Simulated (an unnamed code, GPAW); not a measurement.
# Polarisability and absorbance of two-dimensional SrSn2N2 (model structure), part 2 of 2

A sheet has no bulk dielectric constant, so the results for SrSn2N2 (model structure) are given per area. The cell was made here by substitution or stacking, whether or not such a phase is known. The cell is first relaxed with the unnamed code.

GPAW 26.7.0; DFT, RPBE, plane-wave PAW (GPAW data sets), scalar-relativistic, RPA, optical limit.

So far: The structure; Relaxation.

## (3) Ground state

First the ground state: is it a metal or has it a gap?

This step: DFT, RPBE, plane-wave PAW (GPAW data sets), scalar-relativistic, ground state (GPAW 26.7.0).

The cell differs from the one that the last finished run ended in (c 35.182 → 21.807 Å).

Contents of gs.py:

```python
from ase import Atoms
from ase.dft.bandgap import bandgap
from gpaw import GPAW, PW, FermiDirac

atoms = Atoms(['Sn', 'Sn', 'Sr', 'N', 'N'],
              cell=[[3.51072559, 0.00000001, 0.00000000],
                    [-1.75536280, 3.04037754, 0.00000000],
                    [0.00000000, 0.00000000, 21.80736046]],
              scaled_positions=[[0.00000000, 0.00000000, 0.36520971],
                                [0.33333333, 0.66666667, 0.63479029],
                                [0.66666667, 0.33333333, 0.50000000],
                                [0.00000000, 0.00000000, 0.57797228],
                                [0.33333333, 0.66666667, 0.42202772]],
              pbc=[True, True, False])
atoms.calc = GPAW(mode=PW(500), xc='RPBE', kpts={'size': (7, 7, 1), 'gamma': True},
                  occupations=FermiDirac(0.05), maxiter=150, txt='gs.txt')
print('energy (eV)', atoms.get_potential_energy())
print('Fermi level (eV)', atoms.calc.get_fermi_level())
print('valence electrons', atoms.calc.get_number_of_electrons())
print('gap (eV)', bandgap(atoms.calc, output=None)[0])
print('direct gap (eV)', bandgap(atoms.calc, direct=True, output=None)[0])
atoms.calc.write('gs.gpw')
```

Launch:

```console
> OMP_NUM_THREADS=1 python gs.py
```

Numbers of over 12 decimals in the logs are rounded to 6 here.

The program printed:

```text
__  _  _
 | _ |_)|_||  |
 |__||  | ||/\| - 26.7.0

Versions:
  Python: 3.12.14
  ASE:    3.29.0
  Numpy:  2.5.5
  Scipy:  1.18.1
  Libxc:  7.0.0

Input parameters:
  mode=PW(ecut=500.0),
  kpts=MonkhorstPack(size=(7, 7, 1), gamma=True),
  maxiter=150,
  occupations=Occupations(name='fermi-dirac', width=0.05, fixmagmom=False),
  xc=XC(name='RPBE')

Diagonalizing LCAO Hamiltonian
Converting LCAO to pw mode

         Sn

       N
            Sr
         N

       Sn

Atoms  # Å, Bohr magnetons
|   | symbol |         x |        y |         z |    initial magnetic moments |
| 0 |     Sn |  0.000000 | 0.000000 |  7.964260 | ( 0.0000,  0.0000,  0.0000) |
| 1 |     Sn | -0.000000 | 2.026918 | 13.843101 | ( 0.0000,  0.0000,  0.0000) |
| 2 |     Sr |  1.755363 | 1.013459 | 10.903680 | ( 0.0000,  0.0000,  0.0000) |
| 3 |      N |  0.000000 | 0.000000 | 12.604050 | ( 0.0000,  0.0000,  0.0000) |
| 4 |      N | -0.000000 | 2.026918 |  9.203311 | ( 0.0000,  0.0000,  0.0000) |

Unit cell  # Å
| periodic |         x |        y |         z |   lengths |     angles |
|      yes |  3.510726 | 0.000000 |  0.000000 |  3.510726 |  90.000000 |
|      yes | -1.755363 | 3.040378 |  0.000000 |  3.510726 |  90.000000 |
|       no |  0.000000 | 0.000000 | 21.807360 | 21.807360 | 120.000000 |

Number of symmetries: 2
Symmetry operations  # r_c * U_cc + t_c -> r_c
|   | kind |            matrix            |
| 0 |  σ   |  1, 1, 0,  0,-1, 0,  0, 0, 1 |
| 1 |  E   |  1, 0, 0,  0, 1, 0,  0, 0, 1 |

BZ-sampling:
  Number of BZ points: 49
  Number of IBZ points: 16

  Monkhorst-Pack size: [7, 7, 1]
  Monkhorst-Pack shift: [0, 0, 0]

K-points  # in reciprocal-cell coordinates
|     |                                coordinates |     weight |
|   0 | (  0.00000000,   0.00000000,   0.00000000) | 0.02040816 |
|   1 | (  0.14285714,  -0.28571429,   0.00000000) | 0.04081633 |
|   2 | (  0.14285714,  -0.14285714,   0.00000000) | 0.08163265 |
|   3 | (  0.14285714,   0.00000000,   0.00000000) | 0.04081633 |
|   4 | (  0.28571429,  -0.42857143,   0.00000000) | 0.08163265 |
|   5 | (  0.28571429,  -0.28571429,   0.00000000) | 0.08163265 |
|   6 | (  0.28571429,  -0.14285714,   0.00000000) | 0.08163265 |
|   7 | (  0.28571429,   0.00000000,   0.00000000) | 0.04081633 |
|   8 | (  0.28571429,   0.42857143,   0.00000000) | 0.04081633 |
|   9 | (  0.42857143,  -0.42857143,   0.00000000) | 0.08163265 |
| ... |                                            |            |
|  15 | (  0.42857143,   0.42857143,   0.00000000) | 0.08163265 |

Plane wave coefficients: 5967
Cutoff: 500.0 eV

Spin-components: 1 (collinear spins)
Bands:           31
Projectors:      27
Spin-degeneracy: 2
Datatype:        complex128

Parallelization:
  kpt:    1
  domain: 1
  band:   1

Density:
  Valence electrons: 48.0
  Components: 1
  Grid points: [ 20  20 120]
  Charge: 0.0  # |e|

Potential:
  Grid points: [ 20  20 120]

species:
  Sn:
    name:    Tin
    id:
    Z:       50.0
    valence: 14
    core:    36
    charge:  0.0  # [|e|]
    compensation charges:
      type: gauss
      rc: 0.38  # [Å]
      lmax: 2
    cutoffs:
      filter: 2.23  # [Å]
      core: 2.35  # [Å]
    projectors
    | kind |    occ | energy [eV] | rcut [Å] |
    |   5s |  2.000 |     -10.465 |    1.201 |
    |   5p |  2.000 |      -3.644 |    1.270 |
    |   4d | 10.000 |     -25.852 |    1.185 |
    |    s |        |      16.747 |    1.201 |
    |    p |        |      23.567 |    1.270 |
    |    d |        |       1.359 |    1.185 |

    Using partial waves for Sn as LCAO basis

  Sr:
    name:    Strontium
    id:
    Z:       38.0
    valence: 10
    core:    28
    charge:  0.0  # [|e|]
    compensation charges:
      type: gauss
      rc: 0.40  # [Å]
      lmax: 2
    cutoffs:
      filter: 2.39  # [Å]
      core: 1.85  # [Å]
    projectors
    | kind |    occ | energy [eV] | rcut [Å] |
    |   4s |  2.000 |     -40.924 |    1.291 |
    |   5s |  2.000 |      -3.484 |    1.291 |
    |   4p |  6.000 |     -22.868 |    1.291 |
    |    p |        |       4.343 |    1.291 |
    |    d |        |       0.000 |    1.254 |

    Using partial waves for Sr as LCAO basis

  N:
    name:    Nitrogen
    id:
    Z:       7.0
    valence: 5
    core:    2
    charge:  0.0  # [|e|]
    compensation charges:
      type: gauss
      rc: 0.18  # [Å]
      lmax: 2
    cutoffs:
      filter: 1.11  # [Å]
      core: 0.96  # [Å]
    projectors
    | kind |    occ | energy [eV] | rcut [Å] |
    |   2s |  2.000 |     -18.658 |    0.603 |
    |   2p |  3.000 |      -7.050 |    0.529 |
    |    s |        |       8.553 |    0.603 |
    |    p |        |      20.161 |    0.529 |
    |    d |        |       0.000 |    0.577 |

    Using partial waves for N as LCAO basis

Reference energy: -425510.286612  # eV

eigensolver:
  PPCG
  Converge bands: occupied
  niter=2

density mixing:
  MSR1-Mixer
  Pratt-step length: 0.05
  Maximum mixing coefficient: 0.75
  Old densities: 10
  SVD Regularization: 0.005
  Good broyden scale: 1.0
  Trust region scale: 1.0
  Backstep threshold: 4.0
  History deletion threshold: 6.0
  Fourier metric: weight=20.0, sigma=0.015

occupation numbers:
  Fermi-Dirac:
    width: 0.0500  # eV

poisson solver:
  ecut: 4000.0  # eV

xc functional:
  name: RPBE with 2 nearest neighbor stencil

convergence criteria:
- Maximum [total energy] change in last 3 cyles: 0.0005 eV / valence electron
- Maximum integral of absolute [dens]ity change: 0.0001 electrons / valence electron
- Maximum integral of absolute [eigenst]ate change: 4e-08 eV^2 / valence electron
maximum number of iterations: 150

SCF iterations
|iter     |      energy | eigst |  dens |
|iter:   1||  -28.910858 | +0.24 |       |
|iter:   2||  -27.113765 | -1.03 | -0.96 |
|iter:   3||  -24.660179 | -0.67 | -1.04 |
|iter:   4||  -24.605137 | -1.65 | -1.49 |
|iter:   5||  -24.566399 | -2.12 | -1.65 |
|iter:   6||  -24.561255 | -2.82 | -1.97 |
|iter:   7||  -24.562458c| -3.93 | -2.64 |
|iter:   8||  -24.562666c| -4.76 | -3.16 |
|iter:   9||  -24.562613c| -5.11 | -3.38 |
|iter:  10||  -24.562617c| -6.27 | -3.85 |
|iter:  11||  -24.562618c| -6.96 | -4.34c|
|iter:  12||  -24.562618c| -7.62c| -4.94c|

Converged in 12 steps
Energy contributions relative to reference atoms: (reference = -425510.286612)

Energy contributions:
  Kinetic:          23.937418
  Coulomb:         -20.067496
  Zero:             -0.535869
  External:          0.000000
  Xc:              -27.896670
  Entropy:          -0.000000
  Spinorbit:         0.000000
  ----------------------------
  Free energy:     -24.562618
  Extrapolated:    -24.562618

dipole moment: (-10.401527, -17.778431, -0.000015)  # |e|*Ang

Fermi level: 0.465
Eigenvalues  # (at kpt = [0.000, 0.000, 0.000])
| band index |      eig [eV] | occ [0-2] |
|          0 |       -34.176 |     2.000 |
|        ... |               |           |
|         16 |        -6.466 |     2.000 |
|         17 |        -6.228 |     2.000 |
|         18 |        -1.727 |     2.000 |
|         19 |        -1.490 |     2.000 |
|         20 |        -1.490 |     2.000 |
|         21 |        -1.079 |     2.000 |
|         22 |        -1.079 |     2.000 |
|         23 |        -0.435 |     2.000 |
|         24 |         1.293 |     0.000 |
|         25 |         1.850 |     0.000 |
|         26 |         3.708 |     0.000 |
|         27 |         4.448 |     0.000 |
|         28 |         4.593 |     0.000 |
|         29 |         5.277 |     0.000 |
|         30 |         5.277 |     0.000 |

Gap: 1.728 eV
Transition (v -> c):
  (s=0, k=0, n=23, [0.00, 0.00, 0.00]) -> (s=0, k=0, n=24, [0.00, 0.00, 0.00])
No difference between direct/indirect transitions
vacuum-level: 4.884  # V

--- standard output ---
energy (eV) -24.562618
Fermi level (eV) 0.464650
valence electrons 48.0
gap (eV) 1.727593
direct gap (eV) 1.727593
```

This step gave:

| Item | Value |
| --- | --- |
| energy | -24.56 eV |
| Fermi energy | 0.4647 eV |
| gap on the k-mesh | 1.728 eV |
| direct gap on the mesh | 1.728 eV |
| electrons | 48 |

There is a gap, 1.73 eV on this mesh (points off the mesh can give less), so no carriers' term is needed.

## (4) Bands for the response

The response needs many more empty bands than the density does.

This step: DFT, RPBE, plane-wave PAW (GPAW data sets), scalar-relativistic, bands at fixed density (GPAW 26.7.0).

Contents of nscf.py:

```python
from ase.dft.bandgap import bandgap
from gpaw import GPAW, FermiDirac

calc = GPAW('gs.gpw').fixed_density(kpts={'size': (18, 18, 1), 'gamma': True}, nbands=59, convergence={'bands': 53},
                                    occupations=FermiDirac(0.001), txt='nscf.txt')
print('gap (eV)', bandgap(calc, output=None)[0])
print('direct gap (eV)', bandgap(calc, direct=True, output=None)[0])
calc.write('full.gpw', mode='all')
```

Launch:

```console
> OMP_NUM_THREADS=1 python nscf.py
```

The program printed:

```text
Diagonalizing LCAO Hamiltonian
Converting LCAO to pw mode
convergence criteria:
- Maximum integral of absolute [eigenst]ate change: 4e-08 eV^2 / valence electron
maximum number of iterations: 150

SCF iterations
|iter     |      energy | eigst |  dens |
|iter:   1||             | +3.11 |       |
|iter:   2||             | +1.78 |       |
|iter:   3||             | +0.94 |       |
|iter:   4||             | -0.21 |       |
|iter:   5||             | -1.24 |       |
|iter:   6||             | -2.20 |       |
|iter:   7||             | -2.99 |       |
|iter:   8||             | -3.81 |       |
|iter:   9||             | -4.54 |       |
|iter:  10||             | -5.33 |       |
|iter:  11||             | -6.02 |       |
|iter:  12||             | -6.73 |       |
|iter:  13||             | -7.28 |       |
|iter:  14||             | -7.76c|       |
SCF steps: 14
  __  _  _
 | _ |_)|_||  |
 |__||  | ||/\| - 26.7.0

Versions:
  Python: 3.12.14
  ASE:    3.29.0
  Numpy:  2.5.5
  Scipy:  1.18.1
  Libxc:  7.0.0

Input parameters:
  mode=PW(ecut=500.0),
  convergence={'bands': 53},
  gpts=array([ 20,  20, 120]),
  kpts=MonkhorstPack(size=(18, 18, 1), gamma=True),
  maxiter=150,
  nbands=59,
  occupations=Occupations(name='fermi-dirac', width=0.001, fixmagmom=False),
  parallel={},
  xc=XC(name='RPBE')

--- standard output ---
gap (eV) 1.727593
direct gap (eV) 1.727593
```

## (5) Dielectric function, RPA

Transitions between filled and empty bands, summed over the zone, give the optical response, so mesh, band count and broadening shape it.

The induced potential is part of this response.

This step: DFT, RPBE, plane-wave PAW (GPAW data sets), scalar-relativistic, RPA, optical limit (GPAW 26.7.0).

Contents of df.py:

```python
from gpaw.response.df import DielectricFunction

df = DielectricFunction('full.gpw', frequencies={'type': 'nonlinear', 'domega0': 0.03, 'omega2': 8},
                        ecut=30,
                        eta=0.2,
                        nbands=53,
                        truncation='2D',
                        txt='df.txt')
for direction in ['x', 'z']:
    df.get_polarizability(xc='RPA', direction=direction, filename=f'df_{direction}.csv')
```

Launch:

```console
> OMP_NUM_THREADS=1 python df.py
```

The program printed:

```text
Using integrator: PointIntegrator
NonLinearFrequencyDescriptor(from 0.000 to 49.845 eV, 465 points)
Nonperiodic BCs:  [False False  True]
Using integrator: PointIntegrator
NonLinearFrequencyDescriptor(from 0.000 to 49.845 eV, 465 points)
Nonperiodic BCs:  [False False  True]

Calculating chi0 body with:
    Ground state adapter containing:
    Number of spins: 1
    Number of kpoints: 324
    Number of irreducible kpoints: 91
    Number of completely occupied states: 24
    Number of partially occupied states: 24

    Linear response parametrization:
    q_c: [0.0, 0.0, 0.0]
    Number of frequency points: 465
    Planewave cutoff: 30.0
    Number of bands: 53
    Number of planewaves: 97
    Broadening (eta): 0.2

Integrating chi0 body.

Symmetries of q_c:
    Direct symmetries (Uq -> q): 2
    Indirect symmetries (TUq -> q): 2
In total 4 allowed symmetries.

91 groups of equivalent kpoints. 71.913580% reduction.

Integral kind: spectral function

Calculating chi0 optical extensions with:
    Ground state adapter containing:
    Number of spins: 1
    Number of kpoints: 324
    Number of irreducible kpoints: 91
    Number of completely occupied states: 24
    Number of partially occupied states: 24

    Linear response parametrization:
    Number of frequency points: 465
    Planewave cutoff: 30.0
    Number of bands: 53
    Number of planewaves: 97
    Broadening (eta): 0.2
Integrating chi0 head and wings.

Symmetries of q_c:
    Direct symmetries (Uq -> q): 2
    Indirect symmetries (TUq -> q): 2
In total 4 allowed symmetries.

91 groups of equivalent kpoints. 71.913580% reduction.

Integral kind: spectral function wings
```

Read-outs, printed or worked out from the files:

```
static polarisability along x : 6.459 Å
strongest absorbance peak     : 4.176 eV
peak absorbance               : 20.47 %
```

Some rows of df_x.csv (energy; Re and Im without local fields; Re and Im with them):

```text
0.000000, 7.147721, -0.000000, 6.459208, -0.000000
0.366838, 7.225843, 0.088396, 6.525685, 0.075093
0.747880, 7.489750, 0.201391, 6.749584, 0.170230
1.143969, 8.034260, 0.388148, 7.208341, 0.324611
1.556014, 9.107449, 0.870089, 8.101512, 0.711495
1.984998, 10.369922, 2.525199, 9.184053, 2.015052
2.431988, 11.727983, 5.963962, 10.380760, 4.658878
2.898142, 6.436974, 10.462208, 7.503719, 9.084906
3.384719, 5.069409, 8.414423, 4.942538, 8.042563
3.893091, 4.013989, 9.774437, 3.767686, 8.855174
4.424758, -0.484382, 9.200015, -0.284159, 8.386879
4.981356, -2.449101, 8.040222, -1.684211, 7.381130
5.564682, -2.437106, 4.836939, -2.061612, 4.611552
6.176709, -1.603277, 4.615646, -1.005679, 4.261567
6.819608, -2.331917, 4.130410, -1.855381, 4.166162
7.495775, -2.630470, 2.605783, -2.379198, 2.743343
8.207861, -1.927365, 2.125973, -1.616311, 2.128804
8.958808, -1.943902, 1.686135, -1.807887, 1.960022
9.751884, -1.769147, 1.045670, -1.806063, 1.175582
```

Values under the direct gap are tails of Lorentzian lines. Table of absorbance of the free sheet, E ∥ x by photon energy; read off at these points:

```csv
photon energy (eV),"absorbance of the free sheet, E ∥ x (%)"
0.000,0
0.250,0.00803
0.500,0.0335
0.750,0.0815
1.000,0.164
1.250,0.307
1.500,0.594
1.750,1.31
2.000,2.55
2.250,4.48
2.500,7.78
2.750,12.4
3.000,14.7
3.250,14.3
3.500,15.6
3.750,16.7
4.000,19.3
4.156,20.5
4.250,20.3
4.500,18.3
4.750,18.9
5.000,18.6
5.250,16.1
5.500,14.4
5.750,13.0
6.000,13.4
6.250,14.7
6.500,15.4
6.750,15.1
7.000,15.0
7.250,13.1
7.500,11.5
7.750,10.2
8.000,9.42
8.250,10.1
8.500,10.5
8.750,10.4
9.000,9.98
9.250,9.59
9.500,7.98
9.750,6.78
10.000,6.26
10.250,5.89
10.500,5.56
```

Values under the direct gap are tails of Lorentzian lines. Im polarisability per area against photon energy; read off at these points:

```csv
photon energy (eV),E ∥ x (Å),E ∥ z (Å)
0.00,0,0
0.50,0.105,0.00133
1.00,0.258,0.00308
1.50,0.626,0.00730
2.00,2.06,0.0218
2.50,5.35,0.0276
2.94,9.15,0.0350
3.00,9.09,0.0351
3.50,8.36,0.0553
4.00,9.56,0.0558
4.11,9.92,0.0520
4.50,7.94,0.0726
5.00,7.29,0.115
5.50,4.86,0.134
6.00,4.06,0.172
6.50,4.43,0.185
7.00,3.99,0.248
7.10,3.76,0.254
7.50,2.74,0.223
8.00,2.05,0.177
8.50,2.19,0.178
9.00,1.94,0.157
9.50,1.44,0.213
10.00,1.05,0.279
10.50,0.883,0.360
```

Table of Re polarisability per area by photon energy:

```csv
photon energy (eV),E ∥ x (Å),E ∥ z (Å)
0.0,6.46,0.649
0.5,6.58,0.651
1.0,7.01,0.656
1.5,7.95,0.667
2.0,9.22,0.673
2.5,10.5,0.677
3.0,6.30,0.690
3.5,4.73,0.701
4.0,3.23,0.700
4.5,-0.255,0.741
5.0,-1.78,0.746
5.5,-2.14,0.753
6.0,-1.10,0.740
6.5,-1.49,0.745
7.0,-2.21,0.729
7.5,-2.38,0.665
8.0,-1.85,0.697
8.5,-1.68,0.709
9.0,-1.81,0.786
9.5,-1.99,0.849
10.0,-1.63,0.894
10.5,-1.37,0.925
```

## (6) Summary of results

| Item | Value |
| --- | --- |
| static polarisability along x | 6.46 Å |
| strongest absorbance peak | 4.18 eV |
| peak absorbance | 20.5 % |

In words: At this level (RPBE, RPA) the SrSn2N2 sheet has a static in-plane polarisability of 6.46 Å and absorbs 4.5 % of green light at normal incidence. In the base run the highest peak of the absorbance is 20.5 % of normally incident light, at 4.18 eV (E ∥ x, up to 11 eV). On the mesh the gap is 1.73 eV and the least direct gap 1.73 eV. Excitons and phonon-assisted transitions are missing; RPBE gaps are as a rule too small, which pulls the onset down and the polarisability up. Spin-orbit coupling is left out although heavy atoms are present. The sum runs over mesh points, so small or evenly spaced maxima can still be ripples of the mesh. The curves end at 11 eV, about where the summed bands run out. GPAW gives the polarisability directly, with the Coulomb interaction cut off across the sheet.

[Machine, clock and banner lines and Python warnings are left out of the logs.]

[Logs are printed without paths, hosts, clocks, repeated set-up lines and the standing remarks that a program may print on its own settings, such as how far it seeks lower states.]

[Hosts, paths, dates, database ids (printed as entryN), source tags and the programs' standing remarks are cut or masked in the printed files.]
